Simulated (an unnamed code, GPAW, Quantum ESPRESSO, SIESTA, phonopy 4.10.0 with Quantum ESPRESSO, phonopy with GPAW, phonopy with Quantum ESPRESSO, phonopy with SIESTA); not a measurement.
# BiClO (P4/nmm): frozen phonons in the unit cell

Wanted: relaxed cell and Γ modes of BiClO (P4/nmm), from more than one program.

Program: Quantum ESPRESSO 7.5. Level of theory: DFT LDA, scalar-relativistic, plane waves, JTH PAW pseudopotentials (first level). Results are calculated unless marked as measured.

## (1) Set-up

The structure is tetragonal, space group P4/nmm (No. 129). The conventional cell has a = 3.886 Å, b = 3.886 Å, c = 7.349 Å, α = 90.00°, β = 90.00°, γ = 90.00°. Nearest to Bi lie 4 O at 2.31 Å and 4 Cl at 3.06 Å. Nearest to Cl lie 4 Bi at 3.06 Å. Nearest to O lie 4 Bi at 2.31 Å. Farther neighbours and most contacts between anions are not listed.

## (2) A first look

A cheap run with smearing and empty bands tells whether the crystal has a gap, which sets the smearing width and the k meshes later on.

This step: DFT LDA, scalar-relativistic, plane waves, PAW; PAW set soft_1 (unnamed code).

File input.yaml:

```yaml
crystal:
  lattice:
    - [3.88551, 0.0, 0.0]
    - [0.0, 3.88551, 0.0]
    - [0.0, 0.0, 7.3489]
  atoms:
    - { symbol: Bi, position: [0.5, 0.0, 0.32904] }
    - { symbol: Bi, position: [0.0, 0.5, 0.67096] }
    - { symbol: Cl, position: [0.0, 0.5, 0.1472] }
    - { symbol: Cl, position: [0.5, 0.0, 0.8528] }
    - { symbol: O, position: [0.0, 0.0, 0.5] }
    - { symbol: O, position: [0.5, 0.5, 0.5] }
kpoints:
  mp_grid: { grid: [6, 6, 4] }
hamiltonian:
  xc: lda
  pseudopotentials: { kind: paw, paw: { folder: soft_1 }, xc_functional: pbe }
scf:
  occupations: { method: gaussian, width: 0.1 }
output:
  forces: true
  stress: true
  eigenvalues: true
```

Launch:

```console
$ dft run input.yaml --threads 4 --pin off --max-ram 9216MiB --backend cpu --events-out ev --progress --plain --runs-dir out
```

Numbers of over 12 decimals in the logs are rounded to 6 here.

The program printed:

```text
Engine: dft, x86_64-unknown-linux-gnu
Pseudopotentials: kind: paw
Pseudopotential: Bi, paw, valence charge 15, recommended cutoff 420 eV (normal), soft_1/Bi.paw
Pseudopotential: Cl, paw, valence charge 7, recommended cutoff 420 eV (normal), soft_1/Cl.paw
Pseudopotential: O, paw, valence charge 6, recommended cutoff 420 eV (normal), soft_1/O.paw
Functional definition: SPW92
  exchange = slater_x
  correlation = pw_c
Crystal: 6 atoms, lattice volume = 110.948 Å³
Basis set: ecut = 420 eV, 2177 PW (Γ)
Bands: 34, of which v1, the nominal top of the filled ones, is band 28 counted from 1 (27 counted from 0)
Symmetry: 16 space group operations
Space group: P4/nmm (ITA 129), of the structure as read, at distance tolerance 4.8e-5 Å
k-points: 30 of 144
Non-local potential: Bi, projectors of the file, l = 0: 2, l = 1: 2, l = 2: 2, l = 3: 1
Non-local potential: Cl, projectors of the file, l = 0: 2, l = 1: 2, l = 2: 1
[...]
--- Forces (eV/Å), atoms counted from 1 ---
  atom   1  Bi     0.00000000     0.00000000     0.11220490
  atom   2  Bi     0.00000000     0.00000000    -0.11220490
  atom   3  Cl     0.00000000     0.00000000     0.11898534
  atom   4  Cl     0.00000000     0.00000000    -0.11898534
  atom   5  O      0.00000000     0.00000000     0.00000000
  atom   6  O      0.00000000     0.00000000     0.00000000
  max |Σ_I F_I| component: 1.39e-17 eV/Å
--- Stress (GPa, compression-positive) ---
       -3.305578       0.000000       0.000000
        0.000000      -3.305578       0.000000
        0.000000       0.000000      -2.809519
  P = ⅓ Tr σ = -3.1402 GPa (-31.402 kbar)
--- Band table (eV; the first three rows and the last of 30) ---
  k-point 0: bands = [... 24 lower, 6.5630, 6.5630, 6.6231, 6.8100, 10.6052, 11.2839, 12.8346, 12.8346]
  k-point 1: bands = [... 24 lower, 6.7191, 6.7191, 6.8699, 7.0613, 10.3414, 10.8847, 12.8397, 12.8397]
  k-point 2: bands = [... 24 lower, 6.8495, 6.8495, 7.2029, 7.2451, 10.1036, 10.4452, 12.8457, 12.8457]
  k-point 29: bands = [... 24 lower, 6.2153, 6.2153, 6.9368, 6.9368, 12.0410, 12.0410, 13.5588, 13.5588]
[key lines of the parts left out:]
SCF converged after 7 iterations
Free energy (F): -27377.149969 eV
Fermi energy:    8.827849 eV
```

Wall time 2.4 s (4 threads of Intel Xeon at 2.70GHz, shared host); peak memory 0.45 GiB.

Numbers from this step:

```
pressure          : -3.140 GPa
gap on the k-mesh : 2.557 eV
volume per atom   : 18.49 Å³
```

A gap of 2.6 eV opens on this mesh, so the crystal is taken as an insulator; the start stands at -3.1 GPa.

## (3) The level's own cell, Quantum ESPRESSO LDA

A level has its own equilibrium cell, which is sought here; levels that aren't relaxed below take the first one's cell. Plane waves with JTH PAW potentials: the basis doesn't move with the atoms and converges with the cutoff.

This step: DFT LDA, scalar-relativistic, plane waves, JTH PAW pseudopotentials (Quantum ESPRESSO 7.5).

File relax.py:

```python
import os
import numpy as np
from ase.io import read, write
from ase.calculators.espresso import Espresso, EspressoProfile
from ase.constraints import FixSymmetry
from ase.optimize import BFGS
from ase.filters import FrechetCellFilter

def calculator(label):
    return Espresso(profile=EspressoProfile(command='mpirun -n 4 pw.x -nk 4', pseudo_dir=os.path.abspath('pseudo')), directory=label,
                    pseudopotentials={'Bi': 'Bi.upf', 'Cl': 'Cl.upf', 'O': 'O.upf'}, kpts=(6, 6, 4),
                    input_data=dict(ecutwfc=68.0, ecutrho=340.0, occupations='smearing', smearing='gaussian', degauss=0.002, conv_thr=1e-10,
                                    mixing_beta=0.7, electron_maxstep=200, tprnfor=True, tstress=True, disk_io='none'))

atoms = read('POSCAR')
atoms.set_constraint(FixSymmetry(atoms, symprec=1e-3))
atoms.calc = calculator('relax')
opt = BFGS(FrechetCellFilter(atoms), trajectory='relax.traj')
if not opt.run(fmax=0.002, steps=80):
    raise RuntimeError('relaxation not converged')
print('cell', atoms.cell.cellpar().round(4), 'volume per atom', round(atoms.get_volume() / len(atoms), 4))
```

File POSCAR:

```
Bi Cl O 
 1.0000000000000000
     3.8855100000000000    0.0000000000000000    0.0000000000000000
     0.0000000000000000    3.8855100000000000    0.0000000000000000
     0.0000000000000000    0.0000000000000000    7.3489000000000004
 Bi  Cl  O  
   2   2   2
Direct
  0.5000000000000000  0.0000000000000000  0.3290400000000001
  0.0000000000000000  0.5000000000000000  0.6709600000000000
  0.0000000000000000  0.5000000000000000  0.1472000000000000
  0.5000000000000000  0.0000000000000000  0.8528000000000000
  0.0000000000000000  0.0000000000000000  0.5000000000000000
  0.5000000000000000  0.5000000000000000  0.5000000000000000
```

Launch:

```console
$ python relax.py
```

The program printed:

```text
[banners, grids, parts of the stress and lines that vanish by symmetry left out]
[clock times left out]
Step          Energy          fmax
BFGS:    0   -27241.429177        0.417419
BFGS:    1   -27241.436174        0.375186
BFGS:    2   -27241.460331        0.320673
BFGS:    3   -27241.463000        0.278043
[...]
BFGS:   14   -27241.473489        0.013813
BFGS:   15   -27241.473549        0.001540
cell [ 3.8467  3.8467  7.1585 90.     90.     90.    ] volume per atom 17.6538
```

Step by step:

```
step  energy less that of the first step (eV)  largest force (eV/Å)  volume (Å³)
   1                                   0.0000                0.1395       110.95
   2                                  -0.0070                0.1124       110.63
   3                                  -0.0312                0.3229       108.34
   4                                  -0.0338                0.2802       108.08
   5                                  -0.0392                0.0851       107.23
   6                                  -0.0395                0.0812       107.23
   7                                  -0.0416                0.0775       106.93
   8                                  -0.0423                0.0537       106.67
   9                                  -0.0424                0.0223       106.42
  10                                  -0.0425                0.0211       106.34
  11                                  -0.0427                0.0369       106.21
  12                                  -0.0430                0.0613       106.06
  13                                  -0.0436                0.0709       105.85
  14                                  -0.0441                0.0485       105.80
  15                                  -0.0443                0.0142       105.88
  16                                  -0.0444                0.0010       105.92
```

```
conventional cell, symmetrised  before  after  change
                         a (Å)   3.886  3.847  -1.0 %
                         b (Å)   3.886  3.847  -1.0 %
                         c (Å)   7.349  7.159  -2.6 %
              volume (Å³/atom)   18.49  17.65  -4.5 %
```

The atoms that moved most (Å, as changes of fractional coordinates times the final cell):

```
atom     dx     dy      dz  length
 Bi1  0.000  0.000  -0.027   0.027
 Bi2  0.000  0.000   0.027   0.027
 Cl4  0.000  0.000   0.018   0.018
 Cl3  0.000  0.000  -0.018   0.018
```

The relaxed structure:

```xyz
6
Lattice="3.8467 0.0000 0.0000 0.0000 3.8467 0.0000 0.0000 0.0000 7.1585" Properties=species:S:1:pos:R:3 pbc="T T T"
Bi    1.9233    0.0000    2.3285
Bi    0.0000    1.9233    4.8301
Cl    0.0000    1.9233    1.0353
Cl    1.9233    0.0000    6.1233
O     0.0000    0.0000    3.5793
O     1.9233    1.9233    3.5793
```

Worked out from the results:

```yaml
volume_per_atom: 17.65 Å³
```

The cutoff is raised for this step, since the stress converges more slowly than the forces and a low one would shrink the cell.

## (4) Forces on displaced atoms, Quantum ESPRESSO LDA (own cell)

At the zone centre all cells move alike, so single atoms of the unit cell are moved, by 0.02 Å along the few directions that symmetry leaves unlike.

File forces.py:

```python
import os
import numpy as np
from ase.io import read, write
from ase.calculators.espresso import Espresso, EspressoProfile
from glob import glob

def calculator(label):
    return Espresso(profile=EspressoProfile(command='mpirun -n 4 pw.x -nk 4', pseudo_dir=os.path.abspath('pseudo')), directory=label,
                    pseudopotentials={'Bi': 'Bi.upf', 'Cl': 'Cl.upf', 'O': 'O.upf'}, kpts=(6, 6, 4),
                    input_data=dict(ecutwfc=50.0, ecutrho=250.0, occupations='smearing', smearing='gaussian', degauss=0.002, conv_thr=1e-10,
                                    mixing_beta=0.7, electron_maxstep=200, tprnfor=True, tstress=False, disk_io='none'))

forces = []
for name in sorted(glob('POSCAR-*')):
    atoms = read(name, format='vasp')
    atoms.calc = calculator(name.replace('POSCAR', 'disp'))
    forces.append(atoms.get_forces())
    print(name, 'energy', round(atoms.get_potential_energy(), 6), 'eV  largest force', round(float(abs(forces[-1]).max()), 5), 'eV/A', flush=True)
np.save('forces.npy', np.array(forces))
```

File POSCAR:

```
Bi Cl O 
 1.0000000000000000
     3.8466543999999998    0.0000000000000000    0.0000000000000000
     0.0000000000000000    3.8466543999999998    0.0000000000000000
     0.0000000000000000    0.0000000000000000    7.1585213999999970
 Bi  Cl  O  
   2   2   2
Direct
  0.5000000000000000  0.0000000000000000  0.3252703000000000
  0.0000000000000000  0.5000000000000000  0.6747297000000000
  0.0000000000000000  0.5000000000000000  0.1446194000000000
  0.5000000000000000  0.0000000000000000  0.8553805999999999
  0.0000000000000000  0.0000000000000000  0.4999999999999999
  0.5000000000000000  0.5000000000000000  0.4999999999999999
```

File displace.py:

```python
import phonopy
from phonopy.interface.calculator import read_crystal_structure, write_supercells_with_displacements

cell, info = read_crystal_structure('POSCAR', interface_mode='vasp')
ph = phonopy.Phonopy(cell, supercell_matrix=[1, 1, 1], primitive_matrix='P')
ph.generate_displacements(distance=0.02)
write_supercells_with_displacements('vasp', ph.supercell, ph.supercells_with_displacements)
ph.save('phonopy_disp.yaml')
print(len(ph.supercells_with_displacements), 'displaced supercells of', len(ph.supercell), 'atoms')
```

Launch:

```console
$ python displace.py
$ python forces.py
```

The program printed:

```text
POSCAR-001 energy -27241.375817 eV  largest force 0.26382 eV/A
POSCAR-002 energy -27241.375908 eV  largest force 0.2551 eV/A
POSCAR-003 energy -27241.377622 eV  largest force 0.06575 eV/A
POSCAR-004 energy -27241.377649 eV  largest force 0.06448 eV/A
POSCAR-005 energy -27241.376252 eV  largest force 0.19324 eV/A
POSCAR-006 energy -27241.376219 eV  largest force 0.19509 eV/A
```

The largest force components lie between 0.064 and 0.26 eV/Å. The forces are taken at 50 Ry, well under the cutoff of the relaxation, so they carry a larger basis error.

## (5) Force constants by phonopy, Quantum ESPRESSO LDA (own cell)

Forces over shifts give the constants, symmetry fills in the rest, and the drift of the forces is removed so that the acoustic modes vanish at Γ.

File phonons.py:

```python
import numpy as np
import phonopy

ph = phonopy.load('phonopy_disp.yaml', produce_fc=False, is_nac=False)
f = np.load('forces.npy')
ph.forces = f - f.mean(axis=1, keepdims=True)
ph.produce_force_constants()
ph.symmetrize_force_constants()
ph.run_qpoints([[0, 0, 0]])
print('THz', np.round(ph.qpoints.frequencies[0], 3))
ph.set_irreps([0, 0, 0], degeneracy_tolerance=0.05)
ph.show_irreps()
```

Launch:

```console
$ python phonons.py
```

The program printed:

```text
THz [-0.    -0.     0.     2.279  2.279  3.064  3.064  4.013  4.519  4.73
  4.73   5.952  9.029  9.029 12.086 13.511 13.511 14.287]

-------------------------------
  Irreducible representations
-------------------------------
q-point: [0. 0. 0.]
Point group: 4/mmm
Point group at q-point: 4/mmm

Original rotation matrices:

     1         2         3         4         5         6
 --------  --------  --------  --------  --------  --------
  1  0  0   0 -1  0  -1  0  0   0  1  0   1  0  0   0 -1  0
  0  1  0   1  0  0   0 -1  0  -1  0  0   0 -1  0  -1  0  0
  0  0  1   0  0  1   0  0  1   0  0  1   0  0 -1   0  0 -1

     7         8         9        10        11        12
 --------  --------  --------  --------  --------  --------
 -1  0  0   0  1  0  -1  0  0   0  1  0   1  0  0   0 -1  0
  0  1  0   1  0  0   0 -1  0  -1  0  0   0  1  0   1  0  0
  0  0 -1   0  0 -1   0  0 -1   0  0 -1   0  0 -1   0  0 -1

    13        14        15        16
 --------  --------  --------  --------
 -1  0  0   0  1  0   1  0  0   0 -1  0
  0  1  0   1  0  0   0 -1  0  -1  0  0
  0  0  1   0  0  1   0  0  1   0  0  1

Transformation matrix:

 1.000  0.000  0.000
 0.000  1.000  0.000
 0.000  0.000  1.000

Rotation matrices after transformation matrix:

     E        C4        C2        C4        C2'      C2''
 --------  --------  --------  --------  --------  --------
  1  0  0   0 -1  0  -1  0  0   0  1  0   1  0  0   0 -1  0
  0  1  0   1  0  0   0 -1  0  -1  0  0   0 -1  0  -1  0  0
  0  0  1   0  0  1   0  0  1   0  0  1   0  0 -1   0  0 -1

    C2'      C2''        i        S4        sgh       S4
 --------  --------  --------  --------  --------  --------
 -1  0  0   0  1  0  -1  0  0   0  1  0   1  0  0   0 -1  0
  0  1  0   1  0  0   0 -1  0  -1  0  0   0  1  0   1  0  0
  0  0 -1   0  0 -1   0  0 -1   0  0 -1   0  0 -1   0  0 -1

    sgv       sgd       sgv       sgd
 --------  --------  --------  --------
 -1  0  0   0  1  0   1  0  0   0 -1  0
  0  1  0   1  0  0   0 -1  0  -1  0  0
  0  0  1   0  0  1   0  0  1   0  0  1

Character table:

  1 (  -0.000): Not found. Try adjusting tolerance value in IRREPS.
    ( 3,   0.0) ( 1,   0.0) ( 1, 180.0) ( 1,   0.0) ( 1, 180.0) ( 1, 180.0)
    ( 1, 180.0) ( 1, 180.0) ( 3, 180.0) ( 1, 180.0) ( 1,   0.0) ( 1, 180.0)
    ( 1,   0.0) ( 1,   0.0) ( 1,   0.0) ( 1,   0.0)

  4 (   2.279): Eg
    ( 2,   0.0) ( 0,   0.0) ( 2, 180.0) ( 0,   0.0) ( 0,   0.0) ( 0,   0.0)
    ( 0,   0.0) ( 0,   0.0) ( 2,   0.0) ( 0,   0.0) ( 2, 180.0) ( 0,   0.0)
    ( 0,   0.0) ( 0,   0.0) ( 0,   0.0) ( 0,   0.0)

  6 (   3.064): Eu
    ( 2,   0.0) ( 0,   0.0) ( 2, 180.0) ( 0,   0.0) ( 0,   0.0) ( 0,   0.0)
    ( 0,   0.0) ( 0,   0.0) ( 2, 180.0) ( 0,   0.0) ( 2,   0.0) ( 0,   0.0)
    ( 0,   0.0) ( 0,   0.0) ( 0,   0.0) ( 0,   0.0)

  8 (   4.013): A2u
    ( 1,   0.0) ( 1,   0.0) ( 1,   0.0) ( 1,   0.0) ( 1, 180.0) ( 1, 180.0)
    ( 1, 180.0) ( 1, 180.0) ( 1, 180.0) ( 1, 180.0) ( 1, 180.0) ( 1, 180.0)
    ( 1,   0.0) ( 1,   0.0) ( 1,   0.0) ( 1,   0.0)

  9 (   4.519): A1g
    ( 1,   0.0) ( 1,   0.0) ( 1,   0.0) ( 1,   0.0) ( 1,   0.0) ( 1,   0.0)
    ( 1,   0.0) ( 1,   0.0) ( 1,   0.0) ( 1,   0.0) ( 1,   0.0) ( 1,   0.0)
    ( 1,   0.0) ( 1,   0.0) ( 1,   0.0) ( 1,   0.0)

 10 (   4.730): Eg
    ( 2,   0.0) ( 0,   0.0) ( 2, 180.0) ( 0,   0.0) ( 0,   0.0) ( 0,   0.0)
    ( 0,   0.0) ( 0,   0.0) ( 2,   0.0) ( 0,   0.0) ( 2, 180.0) ( 0,   0.0)
    ( 0,   0.0) ( 0,   0.0) ( 0,   0.0) ( 0,   0.0)

 12 (   5.952): A1g
    ( 1,   0.0) ( 1,   0.0) ( 1,   0.0) ( 1,   0.0) ( 1,   0.0) ( 1,   0.0)
    ( 1,   0.0) ( 1,   0.0) ( 1,   0.0) ( 1,   0.0) ( 1,   0.0) ( 1,   0.0)
    ( 1,   0.0) ( 1,   0.0) ( 1,   0.0) ( 1,   0.0)

 13 (   9.029): Eu
    ( 2,   0.0) ( 0,   0.0) ( 2, 180.0) ( 0,   0.0) ( 0,   0.0) ( 0,   0.0)
    ( 0,   0.0) ( 0,   0.0) ( 2, 180.0) ( 0,   0.0) ( 2,   0.0) ( 0,   0.0)
    ( 0,   0.0) ( 0,   0.0) ( 0,   0.0) ( 0,   0.0)

 15 (  12.086): B1g
    ( 1,   0.0) ( 1, 180.0) ( 1,   0.0) ( 1, 180.0) ( 1,   0.0) ( 1, 180.0)
    ( 1,   0.0) ( 1, 180.0) ( 1,   0.0) ( 1, 180.0) ( 1,   0.0) ( 1, 180.0)
    ( 1,   0.0) ( 1, 180.0) ( 1,   0.0) ( 1, 180.0)

 16 (  13.511): Eg
    ( 2,   0.0) ( 0,   0.0) ( 2, 180.0) ( 0,   0.0) ( 0,   0.0) ( 0,   0.0)
    ( 0,   0.0) ( 0,   0.0) ( 2,   0.0) ( 0,   0.0) ( 2, 180.0) ( 0,   0.0)
    ( 0,   0.0) ( 0,   0.0) ( 0,   0.0) ( 0,   0.0)

 18 (  14.287): A2u
    ( 1,   0.0) ( 1,   0.0) ( 1,   0.0) ( 1,   0.0) ( 1, 180.0) ( 1, 180.0)
    ( 1, 180.0) ( 1, 180.0) ( 1, 180.0) ( 1, 180.0) ( 1, 180.0) ( 1, 180.0)
    ( 1,   0.0) ( 1,   0.0) ( 1,   0.0) ( 1,   0.0)
```

Worked out from the results:

```
highest optical zone-centre mode (no LO-TO term) : 476.6 cm⁻¹
lowest optical zone-centre mode                  : 76.02 cm⁻¹
```

No LO-TO term; unit eigenvectors of the mass-weighted matrix. The modes at Γ (shares of kinetic energy by element, %):

```
mode  frequency (cm⁻¹)  Bi %  Cl %  O %
   1               0.0    80    14    6
   2               0.0    80    14    6
   3               0.0    80    14    6
   4              76.0   100     0    0
   5              76.0   100     0    0
   6             102.2    17    81    2
   7             102.2    17    81    2
   8             133.9    16    84    0
   9             150.7    78    22    0
  10             157.8     0   100    0
  11             157.8     0   100    0
  12             198.5    22    78    0
  13             301.2     3     6   92
  14             301.2     3     6   92
  15             403.1     0     0  100
  16             450.7     0     0  100
  17             450.7     0     0  100
  18             476.6     4     3   93
```

Displacements in mode 5 (76.0 cm⁻¹), the largest set to 1:
```
Bi1  0.01  1.00  0.00
Bi2 -0.01 -1.00  0.00
Cl3  0.00  0.11  0.00
Cl4  0.00 -0.11  0.00
O5   0.00 -0.10  0.00
O6   0.00  0.10  0.00
```

Displacements in mode 7 (102.2 cm⁻¹), the largest set to 1:
```
Bi1  0.00 -0.19  0.00
Bi2  0.00 -0.19  0.00
Cl3  0.02  1.00  0.00
Cl4  0.02  1.00  0.00
O5   0.01  0.25  0.00
O6   0.01  0.25  0.00
```

The lowest optical mode at Γ lies at 76 cm⁻¹.

[end of part 1 of 3]

[Host names and launcher messages were left out of these logs when they were recorded.]

[Logs are printed without paths, hosts, clocks, repeated set-up lines and the standing remarks that a program may print on its own settings, such as how far it seeks lower states.]

[Hosts, paths, dates, database ids (printed as entryN), source tags and the programs' standing remarks are cut or masked in the printed files.]
